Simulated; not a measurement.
# Mg_i (void) (0) in a 54-atom cell of BP (F-43m), part 2 of 2

Aim: the structure, spin and electronic states of Mg_i (void) in BP (F-43m) with charge 0. The model is a cell of 54 host atoms with 1 Mg put in.

Plane-wave PAW DFT, r2SCAN; relaxation and single points of a defect supercell.

So far: Set-up; Relaxation, r2SCAN.

### Step 3. Single point on the relaxed structure

Level of this step: plane-wave PAW DFT, r2SCAN; single point of a neutral defect supercell on the structure relaxed with r2SCAN; PAW set soft_1.

This run also reports how far each state near the gap is spread, and the spin density at the nuclei.

Input file q0_M2.point/input.yaml:

```yaml
crystal:
  checkpoint: "../q0_M2.relax.run"
  host: checkpoint
basis:
  ecutwfc: 500
  xc_grid: 2
hamiltonian:
  xc: r2scan
  pseudopotentials: { kind: paw, paw: { folder: soft_1 } }
kpoints:
  mp_grid: { grid: [2, 2, 2], shift: [0.5, 0.5, 0.5] }
magnetization:
  spin_polarized: true
  initial_magnetization: 2
  spin_locking: { lock_magnetization: hard }
scf:
  occupations: { method: fixed }
  max_iter: 100
output:
  forces: true
  eigenvalues: true
  charged_corrections:
    epsilon: 9.31
    static_epsilon: 9.42
    defect_position: [0.75, 0.083333, 0.75]
  eigenstates: { localisation: true }
  populations: true
  efg: {}
  band_densities: [{ bands: [v1, v1] }, { bands: [c1, c1] }]
  write_density: true
  write_potential: true
  volumetric_format: npy
checkpoint:
  read: "../q0_M2.relax.run"
  write: "../q0_M2.point.run"
  compress: false
  write_wavefunctions: false
  write_every: 100000
```

The run is started by

```sh
> dft run input.yaml --threads 4 --pin off --max-ram 7536MiB --backend cpu --events-out ev --progress --plain --runs-dir out
```

Numbers of over 12 decimals in the logs are rounded to 6 here.

Output:

```text
[...]
crystal.checkpoint: the structure is that of <dir>, a `relax` run, at its step 11: its result, under r2scan at a charge of 0 e; 55 atoms read, 0 with a starting moment; crystal.structure_sha256 for this input is
[...]
Crystal: 55 atoms, lattice volume = 630.129 Å³
Basis set: ecut = 500 eV, 16049 PW (Γ), exchange–correlation on 144×144×144 points (8 copies of the dense FFT grid, shifted against one another)
Bands: 169, of which v1, the nominal top of the filled ones, is band 113 counted from 1 (112 counted from 0)
Symmetry: 1 space group operations
[...]
k-points: 4 of 8 (time reversal used)
[...]
Stability of the state it starts from, as read at its close in the collinear treatment: not read, because the mixer in use, unlike msr1, does not test its closes by its own steps (another_mixer); its run was given moments
Starting moments: Σ|m| = 2 μB on 55 of 55 sites; this step starts from the density that it was given
[...]
SCF iter   1: F=—  HF=-26670.172597 eV  |F-HF|=—  |Δ(HF+E_count)|=         —  Δρ=4.23e-7 (↑4.23e-7 ↓4.00e-7)  dr2=3.48e-9  dr2_τ=6.80e-12  dr2_m=2.55e-11  M=2.000 μB ∫|m|=2.017 μB  β_m=1.20  ethr=4.90e-12  ⟨swp⟩=3.4  Hψ=3181  notcnv=0
[...]
SCF iter   2: F=-26670.172597 eV  HF=-26670.172597 eV  |F-HF|=5.02e-10  |Δ(HF+E_count)|=  5.60e-10  Δρ=3.17e-7 (↑3.17e-7 ↓3.10e-7)  dr2=1.94e-9  dr2_τ=3.91e-12  dr2_m=3.71e-12  M=2.000 μB ∫|m|=2.017 μB  ethr=1.54e-12  ⟨swp⟩=7.5  Hψ=5845  notcnv=0
SCF 1 converged in 2 iterations: F = -26670.172597 eV  dr2 = 1.94e-9
[...]
this state was not tested for a lower state beside it, because the mixer in use, unlike msr1, does not test its closes by its own steps (another_mixer; see scf.mixing.algorithm and scf.lower_state_search)
SCF converged after 2 iterations
Magnetization: 2.0000 μB (114.0000 up, 112.0000 down)
Absolute magnetization: 2.0176 μB (∫|ρ↑−ρ↓|, with the PAW one-centre terms)
[...]
Per-site moments (μB) at R_I (Å): [(0.00930541, 0.794015), (0.00776928, 0.805834), (0.00798544, 0.796591), [... 52 left out ...]
Free energy (F): -26670.172597 eV
[...]
Internal energy: -26670.172597 eV  (E = F + TS)
E sigma→0 (E₀):  -26670.172597 eV
Fermi energy:    11.450643 (↑ 11.819048, ↓ 9.207790) eV
[...]
--- Forces (eV/Å), atoms counted from 1 ---
  atom   1  B     -0.00035887    -0.00041750     0.00100000
  atom   2  P      0.00084369    -0.00035783     0.00001388
  [... 2 atoms left out ...]
  atom   5  B      0.00078675    -0.00049695     0.00025169
  [... 16 atoms left out ...]
  atom  22  P     -0.00024238    -0.00086738    -0.00062380
  [... 13 atoms left out ...]
  atom  36  P     -0.00120767    -0.00111821     0.00184940
  atom  37  B      0.00067285    -0.00129842     0.00211932
  [... 2 atoms left out ...]
  atom  40  P     -0.00027762     0.00011001     0.00177072
  atom  41  B     -0.00072918    -0.00110000     0.00135322
  [... 5 atoms left out ...]
  atom  47  B     -0.00104638    -0.00038614     0.00102332
  [... 4 atoms left out ...]
  atom  52  P     -0.00025098    -0.00042374    -0.00021206
  [... 1 atom left out ...]
  atom  54  P     -0.00066378    -0.00078689     0.00086120
  atom  55  Mg     0.00168187     0.00568785    -0.00999730
  max |Σ_I F_I| component: 3.78e-3 eV/Å
--- PAW observables at the nuclei: V_zz in 10²¹ V/m², potentials from the cell's mean, atoms counted from 1 ---
  [... 8 lines on atoms farther from the defect left out ...]
  atom   5  B  V_zz =    -0.878053   η = 0.1804   by run symmetry: allowed
            electrostatic potential = -325.661260 V   contact ρ = 485.420291 e/Å³   contact ρ_s (e/Å³): all electrons +0.311632, valence +0.303454
  [... 32 lines on atoms farther from the defect left out ...]
  atom  22  P  V_zz =    +3.888738   η = 0.7571   by run symmetry: allowed
[...]
atom  36  P  V_zz =    +3.810866   η = 0.7140   by run symmetry: allowed
[...]
atom  37  B  V_zz =    -0.939360   η = 0.2467   by run symmetry: allowed
[...]
atom  40  P  V_zz =    +3.395705   η = 0.8538   by run symmetry: allowed
[...]
atom  41  B  V_zz =    -0.844709   η = 0.2283   by run symmetry: allowed
[...]
atom  47  B  V_zz =    -0.878413   η = 0.1808   by run symmetry: allowed
[...]
atom  52  P  V_zz =    +3.886034   η = 0.7579   by run symmetry: allowed
[...]
atom  54  P  V_zz =    +3.281281   η = 0.8829   by run symmetry: allowed
[...]
atom  55  Mg V_zz =    -0.126206   η = 0.5727   by run symmetry: allowed
[...]
--- Band table (eV; the first three rows and the last of 8) ---
[...]
[... further k-points left out ...]
--- Löwdin populations: 55 sites ---
  site symbol       q [e]    m [muB]
     0      B      3.6572     0.0285
     1      P      4.2922     0.0218
  [... 2 atoms left out ...]
     4      B      3.7506     0.0748
  [... 16 atoms left out ...]
    21      P      4.4159     0.0454
  [... 13 atoms left out ...]
    35      P      4.4487     0.0832
    36      B      3.7695     0.1226
  [... 2 atoms left out ...]
    39      P      4.4166     0.0472
    40      B      3.7369     0.0440
  [... 5 atoms left out ...]
    46      B      3.7506     0.0748
  [... 4 atoms left out ...]
    51      P      4.4158     0.0454
  [... 1 atom left out ...]
    53      P      4.4079     0.0527
    54     Mg      8.3049     0.0040
  spilling = 0.009671 (of n_electrons = 226.000000)
--- Band densities, each state counted as filled ---
  window                                       electrons  max residual (eV)  cut levels
  bands: [v1, v1]                    1.000000 + 1.000000             9.4e-6           0
  bands: [c1, c1]                    1.000000 + 1.000000             9.2e-6           0
```

It took 61 s on 4 threads of Arm Neoverse V1, shared host; peak memory 3 GiB; 4 min of CPU time.

From eigenstates.tsv, first k-point; energies on the run's zero. The participation number counts the atoms that a state is spread over, of 55; bands count from 0.

```csv
spin,band,energy (eV),occupation,participation,largest share on,share
down,106,7.951,1.00,46.7,P4,0.03
down,107,8.252,1.00,53.2,B33,0.03
down,108,8.256,1.00,53.1,B33,0.03
down,109,8.456,1.00,53.2,B33,0.03
down,110,9.204,1.00,53.1,B31,0.03
down,111,9.208,1.00,53.1,B27,0.02
down,112,11.156,0.00,50.7,P40,0.04
down,113,11.168,0.00,51.2,P24,0.03
down,114,11.207,0.00,50.1,P36,0.04
down,115,11.502,0.00,45.5,B37,0.05
down,116,11.507,0.00,46.5,B5,0.04
up,108,8.222,1.00,53.1,B33,0.03
up,109,8.409,1.00,53.0,B33,0.03
up,110,9.170,1.00,53.0,B31,0.03
up,111,9.176,1.00,53.0,B27,0.03
up,112,11.037,1.00,50.1,P54,0.03
up,113,11.045,1.00,49.2,P40,0.04
up,114,11.123,0.00,48.7,B41,0.04
up,115,11.373,0.00,43.3,B37,0.05
up,116,11.409,0.00,45.6,B5,0.04
up,117,11.523,0.00,49.5,B7,0.03
up,118,11.732,0.00,53.2,P8,0.03
```

Under r2SCAN at the first k-point of a 2×2×2 shifted mesh, the highest filled state is spin up, spread over 49 of 55 atoms, and the lowest empty one, 0.08 eV above it, is spin up, spread over 49 of 55 atoms.

Valence electrons by atom (Löwdin), nearest atoms first, with the excess over far atoms of the same element, which can also hold differences between inequivalent host sites (the log counts sites from 0):

```csv
atom,distance from the centre (Å),electrons,excess
Mg55,0.02,8.305,-
B41,2.07,3.737,0.088
B5,2.08,3.751,0.102
B47,2.08,3.751,0.102
B37,2.10,3.769,0.121
P52,2.37,4.416,0.131
P22,2.37,4.416,0.131
P40,2.37,4.417,0.131
```

The largest moments in the atoms' spheres: B37 0.05, P36 0.03, B5 0.03, B47 0.03, P24 0.02, P54 0.02 μB.

Contact couplings A = (2/3) μ0 ge μB gN μN ρs / (2S h), for each element's most abundant magnetic isotope:

```csv
atom,isotope,distance from the centre (Å),contact spin density (e/Å³),A (MHz)
P36,31P,2.38,0.811,108.9
P40,31P,2.37,0.663,88.9
P24,31P,2.39,0.536,71.9
P54,31P,2.39,0.535,71.8
B37,11B,2.10,0.529,56.2
P44,31P,5.07,0.383,51.4
P2,31P,5.07,0.383,51.4
P30,31P,5.06,0.352,47.3
P18,31P,5.06,0.352,47.3
P32,31P,3.98,0.310,41.7
```

Spin density in the ac plane at fractional y = 0.083, through the centre, with atoms of Mg within 0.45 Å of it.

Ten even steps from '0' (-0.03 × 1e-2 e/Å³) to '9' (1.54 × 1e-2 e/Å³), each cell a mean:
```
111001110121101376543222110
122111111112321159963221100
122222110012355225985332100
111222210001256631355443210
111112110001135652111244311
111111111001123453210034421
322110011100112343202113553
432210001210001222222212344
454221001221001112234542223
455432111122222233334676322
355543211112233344433589632
234543211111233333322357742
223333211111122222221124542
112222211111112211111111222
111111111111112331100111111
111111111211001232110001111
111111100121000011111111111
111111110012111100011111100
011122210012233211001222100
001123221001345432211122210
001112221001245665432112211
000111111111235677653222211
100001111111124578865332221
110000011211012555665333221
```
Columns run along a (9.6 Å), rows up along c (9.6 Å). Atoms in or near the plane, at fractional coordinates: Mg at (0.75, 0.75).

Valence density in the ac plane at fractional y = 0.083, through the centre, with atoms of Mg within 0.45 Å of it. It is the smooth field of the valence electrons, not physical close to the nuclei.

Ten steps, logarithmic in the rise over the least value, from '0' (0 e/Å³) to '9' (24 e/Å³), each cell a mean:
```
211000123211000122211000123
221000122221000112221000112
111000011111000011111100011
000000000000000001121000000
000000000000000001477300000
000000110000000111489821110
000001121100001111168841111
110001222210001122213421222
211000123211001122211001122
221000112221000122211000112
111100011111000011111000011
000000000000000000000000000
000000000000000000000000000
000000110000000110000000110
100001121100001121100001111
210001222210001122210001122
211000123211000123211000123
221000122221000122221000122
111000011111000011111000011
000000000000000000000000000
000000000000000000000000000
000000110000000111000000110
100001121100001121100001121
210001222210001122210001122
```
Columns run along a (9.6 Å), rows up along c (9.6 Å). Atoms in or near the plane, at fractional coordinates: Mg at (0.75, 0.75).

Electrostatic potential energy in the ac plane at fractional y = 0.083, through the centre, with atoms of Mg within 0.45 Å of it. With pseudopotentials it is smooth inside the atoms' cores, unlike the true potential.

Values in eV, 13 rows by 16 columns, each cell a mean:
```
 2 10 11 10  2 -1  9 11 11  7  0  6 11 11  9  0
 9 11 11 10 10  9 10 11 10  9  4  2  7  9 10 10
12 12 12 11 11 12 12 12 11  9 -1 -7 -6  4 10 11
11 12 12 10  7 10 12 12 10  7  4 -6 -7 -4  6  8
 3 10 12 10  0 -1  9 12 10  4  0  4  1  2  6  0
 6  9 11 10  9  6  9 11 10  9  6  8 10  9 10  8
12 12 11 10 11 12 12 12 10 11 12 12 12 11 10 11
12 13 12 10  9 11 13 12 11  9 11 12 13 12 10 10
 6 12 12  9  0  3 11 12 11  4  0  9 12 12  7 -1
 3 10 11 10  6  2  8 11 11  8  2  6 11 11 10  3
11 11 11 10 11 11 11 11 10 11 11 11 11 10 10 11
12 13 12 11 11 12 13 12 11 10 11 12 13 12 10 11
 9 12 12  9  3  7 12 12 10  4  3 10 12 12  7  2
```
Columns run along a (9.6 Å; values clipped at the 3rd and 97th percentile), rows up along c (9.6 Å). Atoms in or near the plane, at fractional coordinates: Mg at (0.75, 0.75).

From the caveats of place-levels on the r2SCAN run of this state at a 2×2×2 shifted mesh, each cut to its opening words:

- charge 0 (2 μB): its moments are held at its close (magnetization.spin_locking), by a field of 0.367 eV a Bohr magneton, and its energy and levels are of the state that this [...]
- charge 0 (2 μB): filled levels lie above empty ones at the fixed electron count
- charge 0 (2 μB): flagged: stability check not made

### Step 4. Summary of results

```
charge                                                                 : 0
total moment                                                           : 2.00 μB, locked in the input
energy over the lowest state of this charge, uncorrected               : 0.61 eV
energy gained in the first finished relaxation of this state as set up : 2.99 eV, from the start as set up
largest displacement from the places given at the start                : 0.13 Å
neighbours of Mg55                                                     : B 2.08, B 2.08, B 2.08, B 2.08, P 2.37, P 2.38, P 2.38, P 2.38, P 2.38, P 2.38 Å
highest filled state at the first k-point                              : spin up, spread over 49 of 55 atoms
lowest empty state at the first k-point                                : 0.08 eV above it, spin up, spread over 49 of 55 atoms
```

What this shows: At charge 0 the cell relaxes by 2.99 eV from its start (a figure that depends in part on that start) in its first finished relaxation; after the last one (r2SCAN) atoms stand up to 0.13 Å from the places given at the start; at the first k-point the highest filled state is spread over 49 of 55 atoms and the lowest empty one lies 0.08 eV above it. place-levels (r2SCAN) holds charge 0 at 0 μB (lowest) and 2 μB (0.61 eV over the lowest), and puts (+1/0) at 1.27 eV above the valence top, with a gap of 1.41 eV. Another run of this charge, with another spin or start, lies 0.61 eV lower under r2SCAN at a 2×2×2 shifted mesh, so this is not the ground state. The energy fell by 2.992 eV from the randomly displaced start; against the sites as typed, B37 ends farthest off, by 0.13 Å, once the mean shift is taken out. Under r2SCAN the spin or a carrier reads as spread out; as far as it is, those hyperfine couplings shrink as the cell grows and aren't those of a centre alone. Limits: r2SCAN makes the gap too small and tends to spread out bound carriers.

[Logs are printed without paths, hosts, clocks, repeated set-up lines and the standing remarks that a program may print on its own settings, such as how far it seeks lower states.]

[Hosts, paths, dates, database ids (printed as entryN), source tags and the programs' standing remarks are cut or masked in the printed files.]

[A defect's name tells the site on which it was built; relaxed atoms can leave that site.]

[For some hosts the program warned that the k-mesh of the response run may be too coarse for force constants and the static dielectric constant; such warnings are not shown here.]
